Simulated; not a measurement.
# Tc of TiSe2 (P-3m1) from its phonons

What Tc do the phonons of TiSe2 (P-3m1) give, and how does it depend on μ*? The cell shown first is a relaxed one, from steps not shown here.

Program: an electronic-structure code. Level of theory: DFT PBE, scalar-relativistic, plane waves, PAW. Results are calculated unless marked as measured.

**1. The cell after earlier relaxation steps**

Symmetry: P-3m1, No. 164, trigonal system. Conventional cell: a = 3.543 Å, b = 3.543 Å, c = 6.748 Å, α = 90.00°, β = 90.00°, γ = 120.00°. Ti has 6 Se at 2.56 Å nearest. Se has 3 Ti at 2.56 Å nearest. Farther neighbours and most contacts between anions are not listed.

**2. Resistivity: q 3×3×2, k 9×9×4, scattering 18×18×8**

The run that gives the couplings also evaluates McMillan's and Allen and Dynes's formulas and, where asked, the Eliashberg equations, over a range of μ*.

Contents of input.yaml:

```yaml
crystal:
  lattice:
    - [3.5431818905, 0.0, 0.0]
    - [-1.7715909452, 3.0684855274, 0.0]
    - [0.0, 0.0, 6.7482880072]
  atoms:
    - { symbol: Ti, position: [0.0, 0.0, 0.0] }
    - { symbol: Se, position: [0.3333333333, 0.6666666667, 0.2290920707] }
    - { symbol: Se, position: [0.6666666667, 0.3333333333, 0.7709079293] }
kpoints:
  mp_grid: { grid: [9, 9, 4] }
hamiltonian:
  xc: pbe
scf:
  occupations: { method: methfessel_paxton, width: 0.2 }
output:
  eigenvalues: true
phonons:
  method: dfpt
  qmesh: [3, 3, 2]
  temperatures: { t_max: 1000, t_step: 50 }
  qpath:
    path:
      - [[0.0, 0.0, 0.0], [0.5, 0.0, 0.0], [0.33333333, 0.33333333, 0.0], [0.0, 0.0, 0.0], [0.0, 0.0, 0.5], [0.5, 0.0, 0.5], [0.33333333, 0.33333333, 0.5], [0.0, 0.0, 0.5]]
      - [[0.5, 0.0, 0.5], [0.5, 0.0, 0.0]]
      - [[0.33333333, 0.33333333, 0.5], [0.33333333, 0.33333333, 0.0]]
    npoints: 10
  electrical_resistivity:
    mesh: [18, 18, 8]
    temperatures: [20.0, 50.0, 77.0, 100.0, 150.0, 200.0, 300.0, 400.0, 600.0, 800.0]
  superconductivity: { mesh: [18, 18, 8] }
```

On the command line:

```sh
> dft run input.yaml --threads 4 --pin off --max-ram 10240MiB --backend cpu --events-out ev --progress --plain --runs-dir out
```

Numbers of over 12 decimals in the logs are rounded to 6 here.

The log of the run:

```text
Warning: phonons: the dynamical matrix that this run interpolates holds no multipole term above the dipole-dipole one, and a site of this crystal is no centre of inversion, so its interpolated transverse optical and acoustic branches and sound speeds can stay off near Gamma, and the density of states and the thermodynamics with them. What a run solves at a wave vector of phonons.qpoints, Gamma apart, where the deck admits one, is free of this, and under fd what a larger phonons.supercell samples
Engine: dft, aarch64-unknown-linux-gnu
Pseudopotentials: kind: paw
Pseudopotential: Ti, paw, valence charge 12, recommended cutoff 420 eV (normal), Ti.paw
Pseudopotential: Se, paw, valence charge 16, recommended cutoff 420 eV (normal), Se.paw
Functional definition: PBE
  parameter kappa = 0.804
  parameter beta = 0.066725
  exchange = pbe_x(kappa = kappa, mu = beta*pi^2/3)
  correlation = pbe_c(beta = beta)
Crystal: 3 atoms, lattice volume = 73.369 Å³
Basis set: ecut = 420 eV, 1445 PW (Γ), exchange–correlation on 48×48×96 points (8 copies of the dense FFT grid, shifted against one another)
Bands: 27, of which v1, the nominal top of the filled ones, is band 22 counted from 1 (21 counted from 0)
Symmetry: 12 space group operations
k-points: 43 of 324
Non-local potential: Ti, projectors of the file, l = 0: 3, l = 1: 2, l = 2: 3, l = 3: 1
Non-local potential: Se, projectors of the file, l = 0: 2, l = 1: 2, l = 2: 3, l = 3: 1
PAW form: soft (Blöchl's): semilocal exchange-correlation on the pseudo side does not see the compensation charge
PAW one-centre angular grid: Ti, 590 points (default); XC on 64 Gauss nodes
PAW one-centre angular grid: Se, 590 points (default); XC on 64 Gauss nodes
Initial density: superposition of atomic densities (neutral atoms: chi_scale 0, normalization atom), corrected by the library's trained network
Initial wavefunctions: pseudopotential atomic-orbital guess
Functional: x = pbe(κ = 0.804, μ = 0.219515), c = pbe(β = 0.066725)
SCF iter   1: F=—  HF=-13441.204957 eV  |F-HF|=—  |Δ(HF+E_count)|=         —  Δρ=3.23e-3  dr2=1.54e-2  ethr=1.77e-3  ⟨swp⟩=5.0  Hψ=4412  notcnv=0
preconditioner: auto → LDOS  [metal: Δε(μ)=0.043 eV  Ē_g=7.041 eV  σ=0.200 eV  W_gap=0.18  n_scr=22 (ndim 8)  ℏωp=17.3 eV  f_vac=0.153  D(μ)=0.67/eV (n_scr^D=2)  β→1.0]
SCF iter   2: F=—  HF=-13441.213163 eV  |F-HF|=—  |Δ(HF+E_count)|=   8.21e-3  S|Δr|=    0.00e0  Δρ=7.45e-3  dr2=8.64e-2  ethr=3.50e-5  ⟨swp⟩=2.0  Hψ=1859  notcnv=0
SCF iter   3: F=—  HF=-13441.204080 eV  |F-HF|=—  |Δ(HF+E_count)|=   9.08e-3  S|Δr|=    0.00e0  Δρ=4.39e-4  dr2=4.05e-4  ethr=3.50e-5  ⟨swp⟩=2.0  Hψ=1436  notcnv=0  defer=3
SCF iter   4: F=—  HF=-13441.204059 eV  |F-HF|=—  |Δ(HF+E_count)|=   2.08e-5  S|Δr|=    0.00e0  Δρ=1.51e-4  dr2=3.12e-5  ethr=9.20e-7  ⟨swp⟩=2.0  Hψ=1487  notcnv=0  defer=3
SCF iter   5: F=—  HF=-13441.204048 eV  |F-HF|=—  |Δ(HF+E_count)|=   1.13e-5  S|Δr|=    0.00e0  Δρ=2.28e-5  dr2=2.69e-7  ethr=7.09e-8  ⟨swp⟩=2.2  Hψ=1572  notcnv=0  defer=3
SCF iter   6: F=—  HF=-13441.204048 eV  |F-HF|=—  |Δ(HF+E_count)|=   7.48e-8  S|Δr|=    0.00e0  Δρ=6.99e-6  dr2=2.47e-8  ethr=6.11e-10  ⟨swp⟩=2.0  Hψ=2128  notcnv=0  defer=3
SCF iter   7: F=—  HF=-13441.204048 eV  |F-HF|=—  |Δ(HF+E_count)|=   3.30e-9  S|Δr|=    0.00e0  Δρ=2.38e-6  dr2=3.09e-9  ethr=5.61e-11  ⟨swp⟩=2.0  Hψ=2060  notcnv=0  defer=3
SCF iter   8: F=—  HF=-13441.204048 eV  |F-HF|=—  |Δ(HF+E_count)|=   2.68e-9  S|Δr|=    0.00e0  Δρ=9.83e-7  dr2=6.75e-10  ethr=7.02e-12  ⟨swp⟩=2.0  Hψ=2127  notcnv=0  defer=3
SCF iter   9: F=—  HF=-13441.204048 eV  |F-HF|=—  |Δ(HF+E_count)|=  8.19e-11  S|Δr|=    0.00e0  Δρ=2.48e-7  dr2=3.86e-11  ethr=1.53e-12  ⟨swp⟩=2.4  Hψ=1805  notcnv=0  defer=3
SCF iter  10: F=-13441.204048 eV  HF=-13441.204048 eV  |F-HF|=0.00e0  |Δ(HF+E_count)|=    0.00e0  S|Δr|=    0.00e0  Δρ=1.85e-8  dr2=1.61e-13  ethr=1.00e-12  ⟨swp⟩=6.2  Hψ=4702  notcnv=0
SCF 1 converged in 10 iterations: F = -13441.204048 eV  dr2 = 1.61e-13
  greatest PAW one-centre occupation: 1.000 electrons in one spin orbital (limit 2), on the Se atom at site 2 (counted from 0), in its partial waves of l = 2
Initial density: read from a saved state, or passed on in memory by an earlier SCF of this step, an earlier step, the calling program or the single point that the run made first
[...]
eigensolver tolerance schedule: the retry pair's looser diagonalisation over-reported the residual by 74947.22 of it (diagonalisation noise at an unbounded share of the residual, at the tolerance the schedule requests for it); recorded, not acted on — ethr = c·dr2/N_el stays at c = 1.0e-1
preconditioner: auto → LDOS  [metal: Δε(μ)=0.043 eV  Ē_g=7.001 eV  σ=0.200 eV  W_gap=0.18  n_scr=22 (ndim 8)  ℏωp=17.3 eV  f_vac=0.154  D(μ)=0.72/eV (n_scr^D=2)  β→1.0]
[...]
SCF 2 converged in 8 iterations: F = -13441.204048 eV  dr2 = 1.93e-12
phonons: the bands overlap, so this run is a metal and interpolates without the dipole-dipole term. If the crystal is really an insulator or semiconductor, its LO-TO splitting is missing
NSCF: frozen V_eff on 43 k-points
NSCF: frozen V_eff on 95 k-points
[...]
mean free path at 77 K (of a tensor a third of its trace): 8.53 nm by what each carries, 6.80 by the Fermi surface alone
  Hall coefficient in a weak field at 77 K (a third of the trace): -3.925e-9 m³/C (as a tensor it moves by 7.5 % between the two finest meshes); by each state's relaxation time: -3.730e-9 m³/C; by a constant relaxation time: -5.369e-10 m³/C
  mean free path at 100 K (of a tensor a third of its trace): 5.84 nm by what each carries, 4.75 by the Fermi surface alone
  Hall coefficient in a weak field at 100 K (a third of the trace): -3.754e-9 m³/C (as a tensor it moves by 5.5 % between the two finest meshes); by each state's relaxation time: -3.631e-9 m³/C; by a constant relaxation time: -5.332e-10 m³/C
  mean free path at 150 K (of a tensor a third of its trace): 3.57 nm by what each carries, 2.94 by the Fermi surface alone
  Hall coefficient in a weak field at 150 K (a third of the trace): -3.487e-9 m³/C (as a tensor it moves by 2.6 % between the two finest meshes); by each state's relaxation time: -3.471e-9 m³/C; by a constant relaxation time: -5.204e-10 m³/C
  mean free path at 200 K (of a tensor a third of its trace): 2.68 nm by what each carries, 2.18 by the Fermi surface alone
  Hall coefficient in a weak field at 200 K (a third of the trace): -3.191e-9 m³/C (as a tensor it moves by 6.4 % between the two finest meshes); by each state's relaxation time: -3.280e-9 m³/C; by a constant relaxation time: -5.022e-10 m³/C
  mean free path at 300 K (of a tensor a third of its trace): 2.14 nm by what each carries, 1.52 by the Fermi surface alone
  Hall coefficient in a weak field at 300 K (a third of the trace): -2.269e-9 m³/C (as a tensor it moves by 22.9 % between the two finest meshes); by each state's relaxation time: -2.620e-9 m³/C; by a constant relaxation time: -4.536e-10 m³/C
  mean free path at 400 K (of a tensor a third of its trace): 2.19 nm by what each carries, 1.26 by the Fermi surface alone
  Hall coefficient in a weak field at 400 K (a third of the trace): -1.056e-9 m³/C (as a tensor it moves by 37.8 % between the two finest meshes); by each state's relaxation time: -1.654e-9 m³/C; by a constant relaxation time: -3.954e-10 m³/C
  mean free path at 600 K (of a tensor a third of its trace): 2.49 nm by what each carries, 1.08 by the Fermi surface alone
  Hall coefficient in a weak field at 600 K (a third of the trace): 7.280e-10 m³/C (as a tensor it moves by 39.9 % between the two finest meshes); by each state's relaxation time: 1.760e-11 m³/C; by a constant relaxation time: -2.702e-10 m³/C
  mean free path at 800 K (of a tensor a third of its trace): 2.56 nm by what each carries, 1.01 by the Fermi surface alone
  Hall coefficient in a weak field at 800 K (a third of the trace): 1.450e-9 m³/C (as a tensor it moves by 34.1 % between the two finest meshes); by each state's relaxation time: 8.708e-10 m³/C; by a constant relaxation time: -1.277e-10 m³/C
  the resistivity times a path that all electrons share, by the Fermi surface of the deck's mesh alone (a third of the trace): 9.815e-15 Ω·m²
  not converged in the mesh (λ; λ_tr; the resistivity at 20 K by 31.99 %; the resistivity at 50 K by 26.42 %; the resistivity at 77 K by 33.67 %; the resistivity at 100 K by 38.13 %; the resistivity at 150 K by 42.44 %; the resistivity at 200 K by 44.56 %; the resistivity at 300 K by 44.72 %; the resistivity at 400 K by 40.78 %; the resistivity at 600 K by 31.28 %; the resistivity at 800 K by 25.26 %): between neighb [...]
  vibrations of 18 cells: unjudged by the run; compare a larger repeat
  the changes of the potential over all sites missed a rigid shift's by 0.00 % (the site terms' by 0.07 %)
--- Superconductivity: potentials and phonons of a 3×3×2 supercell ---
           mesh         λ    ħω_log (meV)  μ* declared at (meV)
        18×18×8    0.7753           9.843               11.699
          9×9×4    0.6669          10.081               12.103
  λ by the species' shares of the modes' patterns: Ti 0.4827, Se 0.2926
  with the Fermi level up to 39.2 meV (the hardest mode) off, states and modes as they are: density of states 0.3414 to 0.8836 /eV of one spin and cell, λ 0.6807 to 0.9580
  transition temperature on the deck's mesh (K), isotropic and anisotropic, restricted to the Fermi surface (FSR) and over the full bandwidth (FBW), and the last with the density of states resolved in a narrower window:
        μ*   McMillan   Allen–Dynes      iso. FSR      iso. FBW    aniso. FSR    aniso. FBW  narrow window
      0.08      5.726         6.004         5.742         5.719         7.247         7.168          7.179
      0.10      5.014         5.235         4.923         4.902         6.444         6.372          6.382
      0.12      4.334         4.508         4.165         4.147         5.689         5.625          5.634
      0.13      4.006         4.161         3.810         3.794         5.329         5.270          5.278
      0.14      3.689         3.825         3.471         3.457         4.982         4.927          4.935
      0.16      3.085         3.190         2.843         2.834         4.326         4.280          4.287
      0.20      2.019         2.078         1.795         1.795         3.169         3.142          3.148
  isotope coefficients −∂ln Tc/∂ln M under μ* = 0.13, the force constants as they are, of the isotropic transitions restricted to the Fermi surface and over the full bandwidth: Ti 0.292 and 0.292, Se 0.131 and 0.131
  gaps at the Fermi level over the full bandwidth under μ* = 0.1, 1.593 K: 0.427 to 1.614 meV
  gaps at the Fermi level over the full bandwidth under μ* = 0.13, 1.317 K: 0.301 to 1.340 meV
  gaps at the Fermi level over the full bandwidth under μ* = 0.16, 1.070 K: 0.201 to 1.095 meV
  not converged in the mesh (λ, the transition temperature): between neighbouring meshes, the two finest first, λ moves by 13.98 % and the anisotropic transition temperature over the full bandwidth at μ* = 0.13 by 26.04 %; converged means that the two finest part by at most 2.00 % and 5.00 %
  vibrations of 18 cells: unjudged by the run; compare a larger repeat
  the changes of the potential over all sites missed a rigid shift's by 0.00 % (the site terms' by 0.07 %)
[key lines of the parts left out:]
SCF converged after 10 iterations
Free energy (F): -13441.204048 eV
Fermi energy:    7.857172 eV
```

Elapsed: 7.9 min, on 4 threads of Arm Neoverse V2, shared host; peak memory 3.9 GiB.

In the SCF lines HF is the Harris–Foulkes energy and dr2 the Hartree energy of the density residual, in eV; the loop may stop once dr2 is under the threshold and the program's other checks hold. Hψ counts applications of the Hamiltonian.

Numbers from this step:

```
volume per atom                                                                : 24.46 Å³
metallic on mesh                                                               : yes
gap on the k-mesh                                                              : 0 eV
zero point energy                                                              : 0.08478 eV/cell
share of imaginary modes in the plain interpolation between solved wavevectors : 0
highest frequency, solved or plainly interpolated                              : 316.5 cm⁻¹
Debye temperature (second moment)                                              : 308 K
resistivity at 300 K                                                           : 1095 μΩ cm, mean of the axes
coupling constant λ                                                            : 0.7753
density of states at the Fermi level                                           : 0.459 states/eV a spin and cell
log mean phonon energy ħω_log                                                  : 9.843 meV
transport coupling constant λ_tr                                               : 1.5, 1.5, 0.5532 (xx, yy, zz)
Drude plasma energy                                                            : 2.465, 2.465, 0.502 eV (xx, yy, zz)
resistivity times mean free path                                               : 39.92, 39.92, 214.6 × 10⁻¹⁶ Ω m² (xx, yy, zz)
second-moment phonon energy ħω₂                                                : 11.70 meV
```

Transition temperatures:

```tsv
μ*	McMillan Tc (K)	Allen–Dynes Tc (K)	isotropic Fermi-surface Tc (K)	isotropic full bandwidth Tc (K)	anisotropic Fermi-surface Tc (K)	anisotropic full bandwidth Tc (K)	anisotropic narrow window Tc (K)
0.08	5.73	6	5.74	5.72	7.25	7.17	7.18
0.1	5.01	5.24	4.92	4.9	6.44	6.37	6.38
0.12	4.33	4.51	4.16	4.15	5.69	5.62	5.63
0.13	4.01	4.16	3.81	3.79	5.33	5.27	5.28
0.14	3.69	3.83	3.47	3.46	4.98	4.93	4.94
0.16	3.08	3.19	2.84	2.83	4.33	4.28	4.29
0.2	2.02	2.08	1.8	1.8	3.17	3.14	3.15
```

The Eliashberg function α²F by phonon energy; read off at these points:

```tsv
phonon energy (meV)	α²F	α²F tr
0.2	0	0
1.1	6.0e-4	4.0e-4
2.3	0.0079	0.0083
3.2	0.0108	0.0128
4.4	0.0122	0.0171
5.4	0.0108	0.016
6.6	0.0088	0.0112
7.5	0.0243	0.0353
8.4	1.24	2.08
8.7	1.38	2.26
9.7	1.02	1.6
10.6	0.155	0.240
11.8	0.0569	0.077
12.4	0.201	0.209
12.7	0.141	0.173
14.0	0.0909	0.0933
14.9	0.0444	0.043
15.8	0.0544	0.0611
17.0	0.0427	0.0683
17.3	0.277	0.269
17.9	0.111	0.0821
19.2	0.155	0.265
20.1	0.177	0.362
20.4	0.266	0.402
21.3	0.0604	0.0586
22.2	0.0065	0.0057
23.5	0.0476	0.0392
24.1	0.123	0.191
24.4	0.0771	0.131
25.3	0.0338	0.0512
26.5	0.0167	0.0198
27.4	0.0122	0.0118
28.7	0.006	0.0054
29.6	3.0e-4	5.0e-4
30.8	0	0
31.7	0	0
32.7	0.0018	0.0018
33.9	0.0046	0.0048
34.8	0.0084	0.0099
36.0	0.0165	0.0173
36.9	0.0224	0.0234
38.2	0.044	0.0565
39.1	0.0112	0.0201
```

The Eliashberg function α²F has structure finer than the step of the table below, so its rows give means over 1 meV, whole bins alone (the curve runs from 0.153 to 39.1 meV). Peaks (meV: height): α²F 8.7: 1.38, 17.3: 0.277; Ti 8.7: 1.02; Se 8.7: 0.358, 10.0: 0.336, 12.4: 0.166, 16.7: 0.0951, 17.3: 0.183, 20.4: 0.212, 24.1: 0.0943.

Table of Eliashberg function α²F by phonon energy; means over each step:

```tsv
phonon energy (meV)	α²F	Ti	Se
1	8.8e-4	1.8e-4	6.8e-4
2	0.00636	0.00152	0.00481
3	0.0103	0.00256	0.00775
4	0.0119	0.00315	0.00877
5	0.0114	0.00321	0.00823
6	0.00982	0.00295	0.00691
7	0.0110	0.00448	0.00656
8	0.551	0.399	0.152
9	1.19	0.869	0.317
10	0.776	0.527	0.249
11	0.114	0.0708	0.0432
12	0.0998	0.0323	0.0675
13	0.130	0.0282	0.102
14	0.0886	0.0263	0.0624
15	0.0535	0.0184	0.0350
16	0.0532	0.0142	0.0390
17	0.134	0.0388	0.0956
18	0.164	0.0818	0.0823
19	0.157	0.0994	0.0572
20	0.186	0.0762	0.110
21	0.103	0.0232	0.0800
22	0.0142	0.00122	0.0131
23	0.0200	0.00109	0.0189
24	0.0909	0.0201	0.0709
25	0.0453	0.0189	0.0264
26	0.0221	0.0113	0.0108
27	0.0138	0.00823	0.00562
28	0.0135	0.00883	0.00471
29	0.00372	0.00253	0.00124
30	1.1e-4	8.7e-5	2.8e-5
31	0	0	0
32	2.6e-4	2.1e-4	5.4e-5
33	0.00315	0.00247	6.7e-4
34	0.00505	0.00409	9.8e-4
35	0.00986	0.00818	0.00168
36	0.0164	0.0140	0.00242
37	0.0237	0.0209	0.00277
38	0.0405	0.0365	0.00405
```

Anisotropic full-bandwidth solution, weighted at the Fermi level. Gaps:

```tsv
mu*	T (K)	mean gap (meV)	5 % (meV)	95 % (meV)	mean Z
0.1	1.59	0.891	0.735	1.32	1.76
0.1	3.19	0.847	0.703	1.24	1.76
0.1	4.78	0.688	0.574	0.984	1.77
0.1	5.73	0.469	0.393	0.661	1.77
0.13	1.32	0.716	0.58	1.08	1.77
0.13	2.63	0.68	0.552	1.01	1.77
0.13	3.95	0.551	0.45	0.801	1.77
0.13	4.74	0.375	0.307	0.537	1.77
0.16	1.07	0.566	0.447	0.868	1.77
0.16	2.14	0.537	0.425	0.813	1.77
0.16	3.21	0.434	0.345	0.642	1.77
0.16	3.85	0.295	0.236	0.43	1.78
```

Table of dTc/da2F by phonon energy:

```tsv
phonon energy (meV)	dTc/da2F (K/meV)
1	3.02
2	4.18
3	4.30
4	4.10
5	3.83
6	3.54
7	3.29
8	3.06
9	2.85
10	2.65
11	2.49
12	2.33
13	2.19
14	2.07
15	1.96
16	1.85
17	1.76
18	1.67
19	1.59
20	1.52
21	1.45
22	1.38
23	1.32
24	1.26
25	1.22
26	1.17
27	1.12
28	1.08
29	1.04
30	1.01
31	0.968
32	0.935
33	0.904
34	0.873
35	0.845
36	0.818
37	0.793
38	0.769
39	0.746
```

Table of share of the Fermi-level states by lambda of a state:

```tsv
lambda of a state	share of the Fermi-level states
0.36	0.0017
0.48	0.562
0.61	0.233
0.73	0
0.86	1.0e-4
0.99	0
1.11	1.0e-4
1.24	0.0017
1.36	0.0169
1.49	0.004
1.61	0.0165
1.74	0.162
1.86	0
1.99	0
2.12	0
2.24	0
2.37	0
2.49	0
2.62	0
2.74	0
2.87	0
2.99	0
3.12	0
3.25	0.0019
```

**3. What came out**

```yaml
meshes: q 3×3×2, k 9×9×4, scattering 18×18×8
coupling_constant_lambda: 0.775
log_mean_phonon_energy_omega_log: 9.84 meV
allen_dynes_tc_at_mu_star_0p1: 5.24 K
allen_dynes_tc_at_mu_star_0p13: 4.16 K
anisotropic_eliashberg_tc_at_mu_star_0p1: 6.37 K
anisotropic_eliashberg_tc_at_mu_star_0p13: 5.27 K
```

What this shows: In the last run (PBE, q 3×3×2, k 9×9×4, scattering 18×18×8), with λ = 0.78 and ħω_log = 9.84 meV, Tc at μ* = 0.13 is 4.0 K by McMillan's formula, 4.2 K by Allen and Dynes's and 5.3 K by the anisotropic Eliashberg equations. Raising μ* from 0.10 to 0.16 lowers the Allen–Dynes value from 5.2 to 3.2 K. The mean gap at a quarter of Tc gives 2Δ/k_B Tc = 3.15, against 3.53 in weak-coupling theory. The gap spreads from 0.58 to 1.1 meV over nine tenths of the Fermi surface. By the run's own test λ is not converged in the fine mesh: it moves by 14 % between the two finest. The run's transport test calls it not converged in the mesh; ρ(300 K) moves by 45 % in the component that moves most. In 1 of the runs shown, the last among them, the self-energy step met imaginary modes and the program fell back to plain Fourier phonons, a sign of a lattice near an instability that the q mesh may not hold. The crystal may be a metal at this level alone.  μ* is a typed number, phonons are harmonic, and spin fluctuations are left out; at μ* = 0.13 McMillan's formula turns 1 % in λ into about 2.5 % in Tc.

[Logs are printed without paths, hosts, clocks, repeated set-up lines and the standing remarks that a program may print on its own settings, such as how far it seeks lower states.]

[Hosts, paths, dates, database ids (printed as entryN), source tags and the programs' standing remarks are cut or masked in the printed files.]
